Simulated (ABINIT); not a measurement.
# Aluminum (Fm-3m): phonons and their coupling to the electrons

Wanted: the coupling constant λ of Aluminum (Fm-3m) at ambient pressure.

Calculated with ABINIT 10.8.3; DFT PBEsol, scalar-relativistic, plane waves, PseudoDojo norm-conserving pseudopotentials.

Most raw output is cut from this account.

### 1. Set-up

Symmetry: Fm-3m, No. 225, cubic system. Conventional cell: a = 4.050 Å, b = 4.050 Å, c = 4.050 Å, α = 90.00°, β = 90.00°, γ = 90.00°. Nearest to Al lie 12 Al at 2.86 Å.

### 2. A first look

A first run with smearing and empty bands tells whether the crystal has a gap, which decides between fixed occupations and smearing later on.

Contents of probe.abi:

```
# ground state
tolvrs 1.0d-08
prtden 1
prtwf 1

# basis, mesh and filling
ecut 16.0
ngkpt 8 8 8
nshiftk 1
shiftk 0.0 0.0 0.0
istwfk *1
occopt 7
tsmear 0.005
nband 6
nstep 100
diemac 9.0
prtebands 0
prtgsr 0

# cell and atoms
acell 5.411243404 5.411243404 5.411243404
rprim 
    0.0 0.7071067812 0.7071067812
    0.7071067812 0.0 0.7071067812
    0.7071067812 0.7071067812 0.0
ntypat 1
znucl 13
natom 1
typat 1
xred 
    0.0 0.0 0.0
pp_dirpath "./pseudo"
pseudos "Al.upf"
```

Command:

```console
$ OMP_NUM_THREADS=1 mpirun -n 2 abinit probe.abi > probe.log
```

The job ended after 1.8 s (2 MPI ranks of AMD EPYC 7R13 (Zen 3), shared host; 3.3 s of CPU time).

This step gave:

| Quantity | Value |
| --- | --- |
| volume per atom | 16.60 Å³ |
| pressure | -2.266 GPa |
| gap on the k-mesh | 0 eV |

No gap opens on this mesh, so smearing is kept; the printed pressure holds the stress of the finite basis too.

### 3. Relaxing the cell and atoms

The harmonic expansion needs vanishing forces, and a free crystal bears no stress, so cell and atoms are brought to rest. Stress is more sensitive to the basis than forces are: the last 3 Ha under the cutoff are smoothed with ecutsm, and the cutoff is raised above that of the later runs.

Contents of relax.abi:

```
# relaxation
ionmov 2
optcell 2
dilatmx 1.08
ntime 40
tolmxf 1.0d-05
tolvrs 1.0d-14
prtwf 0
prtden 0
chksymtnons 0

# basis, mesh and filling
ecut 21.0
ecutsm 3.0
ngkpt 12 12 12
nshiftk 1
shiftk 0.0 0.0 0.0
istwfk *1
occopt 7
tsmear 0.01
nband 6
nstep 100
diemac 1000000.0
prtebands 0
prtgsr 0

# cell and atoms
acell 5.411243404 5.411243404 5.411243404
rprim 
    0.0 0.7071067812 0.7071067812
    0.7071067812 0.0 0.7071067812
    0.7071067812 0.7071067812 0.0
ntypat 1
znucl 13
natom 1
typat 1
xred 
    0.0 0.0 0.0
pp_dirpath "./pseudo"
pseudos "Al.upf"
```

Command:

```console
$ OMP_NUM_THREADS=1 mpirun -n 2 abinit relax.abi > relax.log
```

The job ended after 15 s (2 MPI ranks; 30 s of CPU time).

Relaxation path:

```
step  energy less that of the first step (eV)  largest force (eV/Å)  volume (Å³)
   1                                   0.0000                0.0000        16.60
   2                                  -0.0011                0.0000        16.50
   3                                  -0.0027                0.0000        16.17
   4                                  -0.0027                0.0000        16.18
```

```
conventional cell, symmetrised  before  after  change
                         a (Å)   4.050  4.015  -0.8 %
                         b (Å)   4.050  4.015  -0.8 %
                         c (Å)   4.050  4.015  -0.8 %
              volume (Å³/atom)   16.60  16.18  -2.5 %
```

The relaxed structure:

```xyz
1
Lattice="0.0000 2.0076 2.0076 2.0076 0.0000 2.0076 2.0076 2.0076 0.0000" Properties=species:S:1:pos:R:3 pbc="T T T"
Al    0.0000    0.0000    0.0000
```

This step gave:

```
volume per atom : 16.18 Å³
pressure        : -0.001492 GPa
```

The volume changes by -2.5 % in this run and stands -2.5 % from the first cell.

### 4. Ground state

The response is built on these wavefunctions, so the potential is converged far more tightly than an energy would need. Smearing stays on, as the first look found no gap above 0.3 eV.

Contents of gs.abi:

```
# ground state
tolvrs 1.0d-16
prtden 1
prtwf 1

# basis, mesh and filling
ecut 16.0
ngkpt 12 12 12
nshiftk 1
shiftk 0.0 0.0 0.0
istwfk *1
occopt 7
tsmear 0.01
nband 6
nstep 100
diemac 1000000.0
prtebands 0
prtgsr 0

# cell and atoms
acell 5.365256007 5.365256007 5.365256007
rprim 
    0.0 0.7071067812 0.7071067812
    0.7071067812 0.0 0.7071067812
    0.7071067812 0.7071067812 0.0
ntypat 1
znucl 13
natom 1
typat 1
xred 
    0.0 0.0 0.0
pp_dirpath "./pseudo"
pseudos "Al.upf"
```

Command:

```console
$ OMP_NUM_THREADS=1 mpirun -n 2 abinit gs.abi > gs.log
```

Wall time 2.9 s (2 MPI ranks); 5.4 s of CPU time.

Numbers from this step:

```yaml
pressure: -0.2291 GPa
```

The cell stands at -0.23 GPa: the relaxation ran with a smoothed and higher cutoff, and the difference is a stress of the finite basis.

### 5. Linear response at Γ

At q = 0 one unit cell holds all displacements. The response is solved for single atoms along the cell's directions, and symmetry skips those that follow from others. The crystal is treated as a metal, which screens a static field, so no field response is asked.

Contents of dfpt_gamma.abi:

```

# common to the responses
getwfk_filepath "gso_WFK"
kptopt 2
nqpt 1
qpt 0.0 0.0 0.0
asr 0
chneut 0

# displacements
rfphon 1
rfatpol 1 1
rfdir 1 1 1
tolvrs 1.0d-10
prtwf 0
prtpot 1

# basis, mesh and filling
ecut 16.0
ngkpt 12 12 12
nshiftk 1
shiftk 0.0 0.0 0.0
istwfk *1
occopt 7
tsmear 0.01
nband 6
nstep 100
diemac 1000000.0
prtebands 0
prtgsr 0

# cell and atoms
acell 5.365256007 5.365256007 5.365256007
rprim 
    0.0 0.7071067812 0.7071067812
    0.7071067812 0.0 0.7071067812
    0.7071067812 0.7071067812 0.0
ntypat 1
znucl 13
natom 1
typat 1
xred 
    0.0 0.0 0.0
pp_dirpath "./pseudo"
pseudos "Al.upf"
```

Command:

```console
$ OMP_NUM_THREADS=1 mpirun -n 2 abinit dfpt_gamma.abi > dfpt_gamma.log
```

Run time: 4.8 s. Hardware: 2 MPI ranks; 9.2 s of CPU time.

With one atom there are acoustic modes alone, which should vanish; they come out at 0.40 cm⁻¹ in size, the error that the sum rule removes later.

### 6. Phonons on a q mesh

Linear response treats each wavevector of the 4×4×4 mesh in the unit cell; the first-order potentials are kept for the electron-phonon matrix elements.

Contents of dfpt_q.abi:

```
ndtset 7

# wavevectors
qpt1 0.25 0.0 0.0
qpt2 0.5 0.0 0.0
qpt3 0.25 0.25 0.0
qpt4 0.5 0.25 0.0
qpt5 -0.25 0.25 0.0
qpt6 0.5 0.5 0.0
qpt7 -0.25 0.5 0.25

# displacements
getwfk_filepath "gso_WFK"
getwfq_filepath "gso_WFK"
kptopt 3
nqpt 1
rfphon 1
rfatpol 1 1
rfdir 1 1 1
tolvrs 1.0d-10
prtwf 0
prtpot 1

# basis, mesh and filling
ecut 16.0
ngkpt 12 12 12
nshiftk 1
shiftk 0.0 0.0 0.0
istwfk *1
occopt 7
tsmear 0.01
nband 6
nstep 100
diemac 1000000.0
prtebands 0
prtgsr 0

# cell and atoms
acell 5.365256007 5.365256007 5.365256007
rprim 
    0.0 0.7071067812 0.7071067812
    0.7071067812 0.0 0.7071067812
    0.7071067812 0.7071067812 0.0
ntypat 1
znucl 13
natom 1
typat 1
xred 
    0.0 0.0 0.0
pp_dirpath "./pseudo"
pseudos "Al.upf"
```

Command:

```console
$ OMP_NUM_THREADS=1 mpirun -n 2 abinit dfpt_q.abi > dfpt_q.log
```

Elapsed: 3.9 min, on 2 MPI ranks.

This step gave:

```
lowest mode on the q mesh (acoustic ones at the zone centre apart) : 114.4 cm⁻¹
```

Frequencies (cm⁻¹) before the sum rule at the irreducible wavevectors but Γ, which is solved apart; negative means imaginary. Frequencies by wavevector:

```
 q (fractions)  star  mode 1  mode 2  mode 3
      0.25 0 0     8   114.4   114.4   233.4
       0.5 0 0     4   145.4   145.4   320.9
   0.25 0.25 0     6   143.5   143.5   230.8
    0.5 0.25 0    24   179.4   228.6   303.3
  -0.25 0.25 0    12     159   216.2   284.6
     0.5 0.5 0     3   203.8   203.8   339.2
-0.25 0.5 0.25     6   222.2   276.2   276.2
```

### 7. Interpolated phonon bands

anaddb transforms the dynamical matrices to force constants and back along the path; points of the mesh come back as solved, but for the sum rule and, in polar crystals, the LO-TO term at Γ; the rest is interpolation.

Contents of anaddb.abi:

```
ddb_filepath "all_DDB"
output_file "anaddb.abo"
outdata_prefix "anaddb"
ifcflag 1
ngqpt 4 4 4
nqshft 1
q1shft 0.0 0.0 0.0
asr 1
chneut 0
dipdip 0
dipquad 0
quadquad 0
enunit 0
eivec 0
nph1l 62
qph1l 
    0.0 0.0 0.0 1.0
    0.05 0.0 0.05 1.0
    0.1 0.0 0.1 1.0
    0.15 0.0 0.15 1.0
    0.2 0.0 0.2 1.0
    0.25 0.0 0.25 1.0
    0.3 0.0 0.3 1.0
    0.35 0.0 0.35 1.0
    0.4 0.0 0.4 1.0
    0.45 0.0 0.45 1.0
    0.5 0.0 0.5 1.0
    0.5125 0.025 0.5125 1.0
    0.525 0.05 0.525 1.0
    0.5375 0.075 0.5375 1.0
    0.55 0.1 0.55 1.0
    0.5625 0.125 0.5625 1.0
    0.575 0.15 0.575 1.0
    0.5875 0.175 0.5875 1.0
    0.6 0.2 0.6 1.0
    0.6125 0.225 0.6125 1.0
    0.625 0.25 0.625 1.0
    0.375 0.375 0.75 1.0
    0.3375 0.3375 0.675 1.0
    0.3 0.3 0.6 1.0
    0.2625 0.2625 0.525 1.0
    0.225 0.225 0.45 1.0
    0.1875 0.1875 0.375 1.0
    0.15 0.15 0.3 1.0
    0.1125 0.1125 0.225 1.0
    0.075 0.075 0.15 1.0
    0.0375 0.0375 0.075 1.0
    0.0 0.0 0.0 1.0
    0.05 0.05 0.05 1.0
    0.1 0.1 0.1 1.0
    0.15 0.15 0.15 1.0
    0.2 0.2 0.2 1.0
    0.25 0.25 0.25 1.0
    0.3 0.3 0.3 1.0
    0.35 0.35 0.35 1.0
    0.4 0.4 0.4 1.0
    0.45 0.45 0.45 1.0
    0.5 0.5 0.5 1.0
    0.5 0.475 0.525 1.0
    0.5 0.45 0.55 1.0
    0.5 0.425 0.575 1.0
    0.5 0.4 0.6 1.0
    0.5 0.375 0.625 1.0
    0.5 0.35 0.65 1.0
    0.5 0.325 0.675 1.0
    0.5 0.3 0.7 1.0
    0.5 0.275 0.725 1.0
    0.5 0.25 0.75 1.0
    0.5 0.225 0.725 1.0
    0.5 0.2 0.7 1.0
    0.5 0.175 0.675 1.0
    0.5 0.15 0.65 1.0
    0.5 0.125 0.625 1.0
    0.5 0.1 0.6 1.0
    0.5 0.075 0.575 1.0
    0.5 0.05 0.55 1.0
    0.5 0.025 0.525 1.0
    0.5 0.0 0.5 1.0
```

Contents of mrgddb.in:

```
all_DDB
merged
8
dfpt_gammao_DDB
dfpt_qo_DS1_DDB
dfpt_qo_DS2_DDB
dfpt_qo_DS3_DDB
dfpt_qo_DS4_DDB
dfpt_qo_DS5_DDB
dfpt_qo_DS6_DDB
dfpt_qo_DS7_DDB
```

Command:

```console
$ mrgddb < mrgddb.in > mrgddb.log
$ OMP_NUM_THREADS=1 anaddb anaddb.abi > anaddb.log
```

Run time: 0.67 s. Hardware: 1 thread.

This step gave:

* lowest frequency on the path: 0 cm⁻¹

Anaddb. Phonon branches along the path, in cm⁻¹:

```
    point  branch 1  branch 2  branch 3
        Γ         0         0         0
  halfway       144       144       231
        X       204       204       339
  halfway       200       226       329
        U       192       267       302
jump to K       192       267       302
  halfway       131       169       250
        Γ         0         0         0
  halfway       114       114       233
        L       145       145       321
  halfway       178       223       309
        W       222       276       276
  halfway       214       230       320
        X       204       204       339
```

All branches are real along the path.

### 8. Density of states

Sums over the zone need many more wavevectors than were solved, so the interpolation is sampled on a dense mesh.

Contents of anaddb.abi:

```
ddb_filepath "all_DDB"
output_file "anaddb.abo"
outdata_prefix "anaddb"
ifcflag 1
ngqpt 4 4 4
nqshft 1
q1shft 0.0 0.0 0.0
asr 1
chneut 0
dipdip 0
dipquad 0
quadquad 0
prtdos 2
ng2qpt 19 19 19
dosdeltae 4.5563e-06
ntemper 11
temperinc 100.0
tempermin 0.0
```

Command:

```console
$ OMP_NUM_THREADS=1 anaddb anaddb.abi > anaddb.log
```

The job ended after 0.8 s (1 thread).

This step gave:

- share of modes beyond 3i cm⁻¹ on the dense interpolated mesh: 0
- zero-point energy per atom: 40.01 meV
- heat capacity at 300 K: 22.71 J/(mol atoms K)
- vibrational entropy at 300 K: 26.55 J/(mol atoms K)

The phonon density of states has structure finer than the step of the table below, so its rows give means over 20 cm⁻¹, whole bins alone (the curve runs from -30 to 368 cm⁻¹). Peaks (cm⁻¹: height): 202.0: 0.0214, 304.0: 0.0264.

Tetrahedra. Phonon density of states against wavenumber; means over each step:

```
wavenumber (cm⁻¹)  phonon density of states (1/cm⁻¹/cell)
                0                                  5.0e-7
               20                                  4.0e-5
               40                                  3.0e-4
               60                                  8.2e-4
               80                                 0.00163
              100                                 0.00297
              120                                 0.00523
              140                                  0.0107
              160                                  0.0177
              180                                  0.0198
              200                                  0.0199
              220                                  0.0116
              240                                  0.0101
              260                                 0.00966
              280                                 0.00813
              300                                  0.0234
              320                                 0.00753
              340                                  5.3e-4
```

Harmonic thermodynamic functions per atom, summed over the density of states scaled to three modes an atom; melting is ignored. Thermodynamic functions:

```
T (K)  F_vib (meV/atom)  S (J/mol-atom/K)  C_V (J/mol-atom/K)
    0             40.01                 0                   0
   50             39.89             1.047               3.342
  100             38.13             6.209               12.25
  200             25.49             17.78               20.32
  300              2.29             26.55               22.71
  400            -28.83             33.23               23.64
  500            -66.13             38.56                24.1
  600            -108.5             42.98               24.35
  700              -155             46.75               24.51
  800            -205.2             50.03               24.61
  900            -258.6             52.93               24.68
 1000            -314.8             55.53               24.73
```

At 300 K the heat capacity has reached 91 % of the Dulong-Petit value.

### 9. Levels on a dense mesh

The coupling is a sum over pairs of states at the Fermi level and needs a much denser mesh than the density does.

Contents of nscf.abi:

```
# bands on a dense mesh
iscf -2
getden_filepath "gso_DEN"
tolwfr 1.0d-16
nbdbuf 2
prtwf 1

# basis, mesh and filling
ecut 16.0
ngkpt 24 24 24
nshiftk 1
shiftk 0.0 0.0 0.0
istwfk *1
occopt 7
tsmear 0.01
nband 6
nstep 100
diemac 1000000.0
prtebands 0
prtgsr 0

# cell and atoms
acell 5.365256007 5.365256007 5.365256007
rprim 
    0.0 0.7071067812 0.7071067812
    0.7071067812 0.0 0.7071067812
    0.7071067812 0.7071067812 0.0
ntypat 1
znucl 13
natom 1
typat 1
xred 
    0.0 0.0 0.0
pp_dirpath "./pseudo"
pseudos "Al.upf"
```

Command:

```console
$ OMP_NUM_THREADS=1 mpirun -n 2 abinit nscf.abi > nscf.log
```

The job ended after 7.8 s (2 MPI ranks; 15 s of CPU time).

### 10. Electron-phonon sums

The double-delta sum over the Fermi surface is done by tetrahedra, which need no width.

Contents of eph.abi:

```
# electron-phonon driver
optdriver 7
eph_task 1
getwfk_filepath "nscfo_WFK"
getddb_filepath "all_DDB"
getdvdb_filepath "all_DVDB"
ddb_ngqpt 4 4 4
eph_intmeth 2
eph_fsewin 0.15
symdynmat 0
dipdip 0
dipquad 0
quadquad 0
ph_ngqpt 12 12 12
ph_nqshift 1
ph_qshift 0.0 0.0 0.0
ph_intmeth 1
ph_smear 3.0 meV
ph_ndivsm 8
ph_nqpath 3
ph_qpath 
    0.0 0.0 0.0
    0.5 0.0 0.5
    0.625 0.25 0.625
prtphdos 0

# basis, mesh and filling
ecut 16.0
ngkpt 24 24 24
nshiftk 1
shiftk 0.0 0.0 0.0
istwfk *1
occopt 7
tsmear 0.01
nband 6
nstep 100
diemac 1000000.0
prtebands 0
prtgsr 0

# cell and atoms
acell 5.365256007 5.365256007 5.365256007
rprim 
    0.0 0.7071067812 0.7071067812
    0.7071067812 0.0 0.7071067812
    0.7071067812 0.7071067812 0.0
ntypat 1
znucl 13
natom 1
typat 1
xred 
    0.0 0.0 0.0
pp_dirpath "./pseudo"
pseudos "Al.upf"
```

Command:

```console
$ mrgdv merge all_DVDB dfpt_gammao_POT1 dfpt_qo_DS1_POT1 dfpt_qo_DS1_POT2 dfpt_qo_DS2_POT1 dfpt_qo_DS2_POT2 dfpt_qo_DS3_POT1 dfpt_qo_DS4_POT1 dfpt_qo_DS4_POT2 dfpt_qo_DS4_POT3 dfpt_qo_DS5_POT1 dfpt_qo_DS5_POT3 dfpt_qo_DS6_POT1 dfpt_qo_DS7_POT1 dfpt_qo_DS7_POT2
$ OMP_NUM_THREADS=1 mpirun -n 2 abinit eph.abi > eph.log
```

Elapsed: 80 s, on 2 MPI ranks.

Numbers from this step:

```
electron-phonon coupling constant                   : 0.4239
density of states at the Fermi level                : 0.3766 states/eV/cell
logarithmic mean frequency weighted by the coupling : 331.1 K
```

Couplings of single modes at the solved wavevectors; frequencies and widths converted from Hartree. Mode couplings:

```
 q (fractions)  mode  frequency (cm⁻¹)  lambda  linewidth (GHz)
      0.25 0 0     1             114.4  0.0622             3.58
      0.25 0 0     2             114.4  0.0622             3.58
      0.25 0 0     3             233.4  0.2801             67.1
       0.5 0 0     1             145.4  0.0982             9.13
       0.5 0 0     2             145.4  0.0982             9.13
       0.5 0 0     3             320.9  0.1521             68.9
   0.25 0.25 0     1             143.5  0.1216            11.01
   0.25 0.25 0     2             143.5  0.1216            11.01
   0.25 0.25 0     3             230.8  0.3406            79.76
    0.5 0.25 0     1             179.4   0.106            15.01
    0.5 0.25 0     2             228.6  0.1027             23.6
    0.5 0.25 0     3             303.3  0.1998            80.84
  -0.25 0.25 0     1               159  0.0243             2.71
  -0.25 0.25 0     2             216.3  0.1653            33.99
  -0.25 0.25 0     3             284.6  0.2309            82.28
     0.5 0.5 0     1             203.8  0.1335            24.38
     0.5 0.5 0     2             203.8  0.1335            24.38
     0.5 0.5 0     3             339.2  0.1286            65.11
-0.25 0.5 0.25     1             222.2  0.0921            19.99
-0.25 0.5 0.25     2             276.2  0.2004            67.24
-0.25 0.5 0.25     3             276.2  0.2004            67.24
```

ω_log is not in the output file: it is worked out here from the mode couplings with the weights of the stars. The run also writes an interpolated α²F; it is smeared by 3 meV, which distorts soft spectra, and is not used here.

λ sums to 0.42 on the q mesh, where the acoustic modes at Γ count as zero; the strongest single coupling, 0.34, is that of mode 3 at q = (0.25 0.25 0) (the Gaussian sums give totals of 0.54 and 0.43).

### 11. Electron-phonon sums

The same sum with Gaussians of 0.14 eV shows how far λ hangs on the way of summing.

Edit eph.abi of step 10 so:

```diff
@@ -7,3 +7,4 @@
 ddb_ngqpt 4 4 4
-eph_intmeth 2
+eph_intmeth 1
+eph_fsmear 0.005
 eph_fsewin 0.15
```

Command:

```console
$ OMP_NUM_THREADS=1 mpirun -n 2 abinit eph.abi > eph.log
```

Wall time 2.4 min (2 MPI ranks); 4.8 min of CPU time.

Read from the output:

| Property | Result |
| --- | --- |
| electron-phonon coupling constant | 0.5407 |
| logarithmic mean frequency weighted by the coupling | 331.9 K |

(Continued in part 2 of 2.)

[Host names and launcher messages were left out of these logs when they were recorded.]

[Logs are printed without paths, hosts, clocks, repeated set-up lines and the standing remarks that a program may print on its own settings, such as how far it seeks lower states.]

[Hosts, paths, dates, database ids (printed as entryN), source tags and the programs' standing remarks are cut or masked in the printed files.]
